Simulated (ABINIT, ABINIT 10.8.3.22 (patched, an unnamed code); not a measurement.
## KF (Pm-3m): G0W0 with ABINIT, start to end

Aim: the G0W0 gap of KF (Pm-3m) on LDA, step by step.

Calculated with ABINIT 10.8.3.22 (patched build); LDA and many-body steps on it, plane waves.

## (1) The structure

It takes space group Pm-3m (No. 221, cubic). Conventional cell: a = 3.259 Å, b = 3.259 Å, c = 3.259 Å, α = 90.00°, β = 90.00°, γ = 90.00°. Nearest to K lie 8 F at 2.82 Å. Nearest to F lie 8 K at 2.82 Å. Farther neighbours and most contacts between anions are not listed.

As a file:

```cif
data_structure
_symmetry_space_group_name_H-M 'Pm-3m'
_symmetry_Int_Tables_number 221
_cell_length_a 3.2590
_cell_length_b 3.2590
_cell_length_c 3.2590
_cell_angle_alpha 90.000
_cell_angle_beta 90.000
_cell_angle_gamma 90.000
_cell_volume 34.61
loop_
_atom_site_label
_atom_site_type_symbol
_atom_site_symmetry_multiplicity
_atom_site_Wyckoff_symbol
_atom_site_fract_x
_atom_site_fract_y
_atom_site_fract_z
_atom_site_occupancy
K1 K 1 a 0.00000 0.00000 0.00000 1
F1 F 1 b 0.50000 0.50000 0.50000 1
```

The cell and positions are those that the Materials Project relaxed with its own functionals (PBE, PBE+U or r2SCAN), kept fixed. This is not the form that KF usually takes at ambient conditions.

## (2) Ground state

This step: ABINIT 10.8.3.22 (patched build); DFT, LDA, plane waves, norm-conserving pseudopotentials.

The ground-state density comes first.

run.abi

```
acell 3*1.0 Angstrom
rprim 
  3.258955000000 0.000000000000 0.000000000000
  0.000000000000 3.258955000000 0.000000000000
  0.000000000000 0.000000000000 3.258955000000
ntypat 2
znucl 19 9
natom 2
typat 1 2
xred 
  0.000000000000 0.000000000000 0.000000000000
  0.500000000000 0.500000000000 0.500000000000
pp_dirpath "pseudos"
pseudos "K.upf, F.upf"
ecut 36
ngkpt 6 6 6
nshiftk 1
shiftk 0 0 0
kptopt 1
chksymbreak 0
nband 13
occopt 1
tolvrs 1e-10
nstep 60
prtwf 0
optforces 0
optstress 0
indata_prefix "in"
outdata_prefix "out"
tmpdata_prefix "tmp"
```

Started as:

```console
$ abinit run.abi > log
```

Numbers of over 12 decimals in the logs are rounded to 6 here.

Log:

```text
.Version 10.8.3.22 of ABINIT. v10.8.2 released Aug 2026.

 Symmetries : space group Pm -3 m (#221); Bravais cP (primitive cubic)
================================================================================
 Values of the parameters that define the memory need of the present run
     intxc =       0    ionmov =       0      iscf =       7    lmnmax =       6
     lnmax =       6     mgfft =      36  mpssoang =       3    mqgrid =    3001
     natom =       2  nloc_mem =       1    nspden =       1   nspinor =       1
    nsppol =       1      nsym =      48    n1xccc =    2501    ntypat =       2
    occopt =       1   xclevel =       1
-    mband =          13        mffmem =           1         mkmem =          20
       mpw =        2428          nfft =       46656          nkpt =          20
================================================================================
  Rough estimation (10% accuracy) of disk space for files :
================================================================================

--------------------------------------------------------------------------------
------------- Echo of variables that govern the present computation ------------
--------------------------------------------------------------------------------
 -outvars: echo values of preprocessed input variables --------
            acell      1.8897261259E+00  1.8897261259E+00  1.8897261259E+00 Bohr

      chksymbreak           0
             ecut      3.60000000E+01 Hartree
-          fftalg         112

              ixc       -1012
              kpt      0.00000000E+00  0.00000000E+00  0.00000000E+00
                       1.66666667E-01  0.00000000E+00  0.00000000E+00
                       3.33333333E-01  0.00000000E+00  0.00000000E+00
                       5.00000000E-01  0.00000000E+00  0.00000000E+00
                       1.66666667E-01  1.66666667E-01  0.00000000E+00
                       3.33333333E-01  1.66666667E-01  0.00000000E+00
                       5.00000000E-01  1.66666667E-01  0.00000000E+00
                       3.33333333E-01  3.33333333E-01  0.00000000E+00
                       5.00000000E-01  3.33333333E-01  0.00000000E+00
   [... 9 further rows ...]
                       5.00000000E-01  5.00000000E-01  3.33333333E-01
                       5.00000000E-01  5.00000000E-01  5.00000000E-01
         kptrlatt        6    0    0      0    6    0      0    0    6
          kptrlen      3.69511944E+01
P           mkmem          20
            natom           2
            nband          13
            ngfft          36      36      36
             nkpt          20
            nstep          60
             nsym          48
           ntypat           2
              occ      2.000000  2.000000  2.000000  2.000000  2.000000  2.000000
                       2.000000  2.000000  0.000000  0.000000  0.000000  0.000000
                       0.000000
        optforces           0
        optstress           0
            prtwf           0
            rprim      3.2589550000E+00  0.0000000000E+00  0.0000000000E+00
[...]
spgroup         221

           tolvrs      1.00000000E-10

             xred      0.0000000000E+00  0.0000000000E+00  0.0000000000E+00
[...]
znucl       19.00000    9.00000

================================================================================

 chkinp: Checking input parameters for consistency.

================================================================================
== DATASET  1 ==================================================================
-   mpi_nproc: 1, omp_nthreads: -1 (-1 if OMP is not activated)

--- !DatasetInfo
iteration_state: {dtset: 1, }
dimensions: {natom: 2, nkpt: 20, mband: 13, nsppol: 1, nspinor: 1, nspden: 1, mpw: 2428, }
cutoff_energies: {ecut:  36.0, pawecutdg:  -1.0, }
electrons: {nelect:   1.60000000E+01, charge:   0.00000000E+00, occopt:   1.00000000E+00, tsmear:   1.00000000E-02, }

 Real(R)+Recip(G) space primitive vectors, cartesian coordinates (Bohr,Bohr^-1):
 R(1)=  6.1585324  0.0000000  0.0000000  G(1)=  0.1623763  0.0000000  0.0000000
 R(2)=  0.0000000  6.1585324  0.0000000  G(2)=  0.0000000  0.1623763  0.0000000
 R(3)=  0.0000000  0.0000000  6.1585324  G(3)=  0.0000000  0.0000000  0.1623763
 Unit cell volume ucvol=  2.3357787E+02 bohr^3
 Angles (23,13,12)=  9.00000000E+01  9.00000000E+01  9.00000000E+01 degrees

 getcut: wavevector=  0.0000  0.0000  0.0000  ngfft=  36  36  36
         ecut(hartree)=     36.000   => boxcut(ratio)=   2.16426

--- Pseudopotential description ------------------------------------------------
- K Generated using ONCVPSP code by D. R. Hamann
- 19.00000   9.00000  180309                  znucl, zion, pspdat
12 -1012 2 -1 2170                            pspcod,pspxc,lmax,lloc,mmax
     nproj     2     2     2
  pspatm : epsatm=    8.21740868
         --- l  ekb(1:nproj) -->
[...]
pspatm: atomic psp has been read  and splines computed

- F Generated using ONCVPSP code by D. R. Hamann
-  9.00000   7.00000  201202                  znucl, zion, pspdat
12 -1012 2 -1 824                             pspcod,pspxc,lmax,lloc,mmax
     nproj     2     2     1
  pspatm : epsatm=    4.94580260
         --- l  ekb(1:nproj) -->
[...]
1   -4.029087   -1.312559
             2   -2.364936
 pspatm: atomic psp has been read  and splines computed

   2.10611380E+02                                ecore*ucvol(ha*bohr**3)
--------------------------------------------------------------------------------

_setup2: Arith. and geom. avg. npw (full set) are    2412.125    2412.101

================================================================================

--- !BeginCycle
iteration_state: {dtset: 1, }
solver: {iscf: 7, nstep: 60, nline: 4, wfoptalg: 0, }
tolerances: {tolvrs: 1.00E-10, }

     iter   Etot(hartree)      deltaE(h)  residm     vres2
 ETOT  1  -54.510772180471    -5.451E+01 6.656E-02 3.481E+02
 ETOT  2  -54.499119084393     1.165E-02 1.102E-02 2.834E+02
 ETOT  3  -54.601840114980    -1.027E-01 3.822E-03 2.450E+01
 ETOT  4  -54.608085040051    -6.245E-03 7.468E-04 7.691E-02
 ETOT  5  -54.608094321270    -9.281E-06 6.770E-04 1.259E-02
 ETOT  6  -54.608097694257    -3.373E-06 3.981E-04 6.886E-04
 ETOT  7  -54.608097838667    -1.444E-07 2.994E-04 7.391E-07
 ETOT  8  -54.608097838743    -7.528E-11 3.553E-04 1.361E-07
 ETOT  9  -54.608097838766    -2.320E-11 2.493E-04 5.887E-11

 At SCF step    9       vres2   =  5.89E-11 < tolvrs=  1.00E-10 =>converged.

--- !ResultsGS
iteration_state: {dtset: 1, }
comment   : Summary of ground state results
lattice_vectors:
- [  6.1585324,   0.0000000,   0.0000000, ]
- [  0.0000000,   6.1585324,   0.0000000, ]
- [  0.0000000,   0.0000000,   6.1585324, ]
lattice_lengths: [   6.15853,    6.15853,    6.15853, ]
lattice_angles: [ 90.000,  90.000,  90.000, ] # degrees, (23, 13, 12)
lattice_volume:   2.3357787E+02
convergence: {deltae: -2.320E-11, res2:  5.887E-11, residm:  2.493E-04, diffor:  0.000E+00, }
etotal    :  -5.46080978E+01
entropy   :   0.00000000E+00
fermie    :   2.82244235E-02
cartesian_stress_tensor: null
pressure_GPa: null
xred      :
- [  0.0000E+00,   0.0000E+00,   0.0000E+00,  K]
- [  5.0000E-01,   5.0000E-01,   5.0000E-01,  F]
cartesian_forces: null
force_length_stats: {min: null, max: null, mean: null, }

 Integrated electronic density in atomic spheres:
 ------------------------------------------------
 Atom  Sphere_radius  Integrated_density
    1        2.00000          6.90430013
    2        2.00000          6.95974109
================================================================================

 ----iterations are completed or convergence reached----

 Mean square residual over all n,k,spin=   23.438E-07; max=  24.930E-05
 reduced coordinates (array xred) for    2 atoms
       0.000000000000      0.000000000000      0.000000000000
       0.500000000000      0.500000000000      0.500000000000
 rms dE/dt=  0.0000E+00; max dE/dt=  0.0000E+00; dE/dt below (all hartree)
    1       0.000000000000      0.000000000000      0.000000000000
    2       0.000000000000      0.000000000000      0.000000000000

 cartesian coordinates (angstrom) at end:
    1      0.000000     0.000000     0.000000
    2      1.629477     1.629477     1.629477
 length scales=  1.889726125908  1.889726125908  1.889726125908 bohr
              =  1.000000000000  1.000000000000  1.000000000000 angstroms
 prteigrs : about to open file out_EIG
 Fermi (or HOMO) energy (hartree) =   0.02822   Average Vxc (hartree)=  -0.36138
 Eigenvalues (hartree) for nkpt=  20  k points:
 kpt#   1, nband= 13, wtk=  0.00463, kpt=  0.0000  0.0000  0.0000 (reduced coord)
  -0.94696   -0.64940   -0.32977   -0.32977   -0.32977    0.02636    0.02636    0.02636
   0.24640    0.32642    0.32642    0.53178    0.53178
 prteigrs : prtvol=0 or 1, do not print more k-points.

--- !EnergyTerms
iteration_state     : {dtset: 1, }
comment             : Components of total free energy in Hartree
kinetic             :  2.63630953991869E+01
hartree             :  1.25953565319093E+01
xc                  : -1.16513287972713E+01
Ewald energy        : -3.81497224929785E+01
psp_core            :  9.01675234482458E-01
local_psp           : -4.62704275724912E+01
non_local_psp       :  1.60325385839651E+00
total_energy        : -5.46080978387658E+01
total_energy_eV     : -1.48596204244898E+03
band_energy         : -5.16768754494044E+00

== END DATASET(S) ==============================================================
================================================================================

 -outvars: echo values of variables after computation  --------
           etotal     -5.4608097839E+01
            nband          13
             nkpt          20
          spgroup         221
 [... the other variables as echoed above ...]

 Calculation completed.
```

It took 12 s on 1 MPI rank of Arm Neoverse V2, shared host; peak memory 0.07 GiB.

This step gave:

| Item | Value |
| --- | --- |
| total energy | -1485.9620 eV |
| gap | 5.937 eV |
| k of the valence top | 0.5, 0.5, 0 |
| k of the conduction bottom | 0, 0, 0 |
| least direct gap | 5.988 eV |

The gap is indirect, with the least direct gap 0.05 eV higher.

(Part 1 of 3 ends here.)

[Paths, hosts, dates, memory and timing lines, banners, echoed tables and standing remarks are left out of the program output.]

[Logs are printed without paths, hosts, clocks, repeated set-up lines and the standing remarks that a program may print on its own settings, such as how far it seeks lower states.]

[Runs of the session that timed out or met a known fault of the program may be left out.]

[Hosts, paths, dates, database ids (printed as entryN), source tags and the programs' standing remarks are cut or masked in the printed files.]

[G0W0 gaps are taken among the corrected bands and points alone; a level outside them can change the order at an edge.]

[Where the unnamed code stands beside ABINIT at settings called matched, ABINIT's density can come from a denser mesh and the files from another edition; pairs whose starting gaps differed by over 0.03 eV were left out, so agreement reads better than it is.]
